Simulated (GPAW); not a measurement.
Records of electronic-structure calculations.

## Bands by layer and vacuum level of monolayer GaS, strain +5 %

The cell holds 4 atoms: 2 S and 2 Ga. Its edges and angles: a = 3.764 Å, b = 3.764 Å, c = 19.650 Å, α = 90.0°, β = 90.0°, γ = 120.0°. It derives from GaS. How the cell was made: sheets cut from a layered crystal; 1 sheet; biaxial strain (%): 5.; then relaxed. Regions: L1, 1 atom (1 S); L2, 1 atom (1 Ga); L3, 1 atom (1 Ga); rest, 1 atom (1 S). Vacuum lies along c.

```xyz
4
Lattice="3.7643 0.0000 0.0000 -1.8821 3.2599 0.0000 0.0000 0.0000 19.6500" Properties=species:S:1:pos:R:3
S     1.8821    1.0866   12.0584
Ga    0.0000    2.1733   11.0497
Ga    0.0000    2.1733    8.6003
S     1.8821    1.0866    7.5916
```

- method: DFT, PBEsol, PAW datasets of GPAW, plane waves, scalar-relativistic
- program: GPAW 26.7.0
- settings of one run: cutoff 420 eV, 12×12×1 k-mesh, Fermi-Dirac occupations, smearing width 0.02 eV, gpaw pw, DOS method Gaussian, spectral half width 0.1 eV, supercell matrix ([1, 0, 0], [0, 1, 0], [0, 0, 1]), primitive lattice ([3.76425, 0.0, 0.0], [-1.882125, 3.259936, 0.0], [0.0, 0.0, 19.65]) Å, weights of the smooth orbitals' Fourier coefficients, renormalised
- cost: 2 runs, 3.6 min in all on 2 MPI ranks of Intel Xeon at 2.80GHz (Skylake/Cascade Lake), shared host (the runs of this entry)
- notes: The affinity uses the Kohn–Sham gap, which is too small, so the true affinity is lower and the true ionisation potential usually higher.
- ionisation potential: 6.06 eV
- electron affinity (Kohn–Sham): 4.60 eV

The valence top of monolayer GaS, strain +5 % lies 6.06 eV below the vacuum and the lowest empty level 4.60 eV. The gap on the path is indirect, from a point between K and Γ to Γ.

[Logs are printed without paths, hosts, clocks, repeated set-up lines and the standing remarks that a program may print on its own settings, such as how far it seeks lower states.]

[Hosts, paths, dates, database ids (printed as entryN), source tags and the programs' standing remarks are cut or masked in the printed files.]

[Maps of the electrostatic potential energy from the unnamed code leave out the sawtooth potential of an applied field or a dipole correction, so their vacuum need not be flat; work functions include it.]
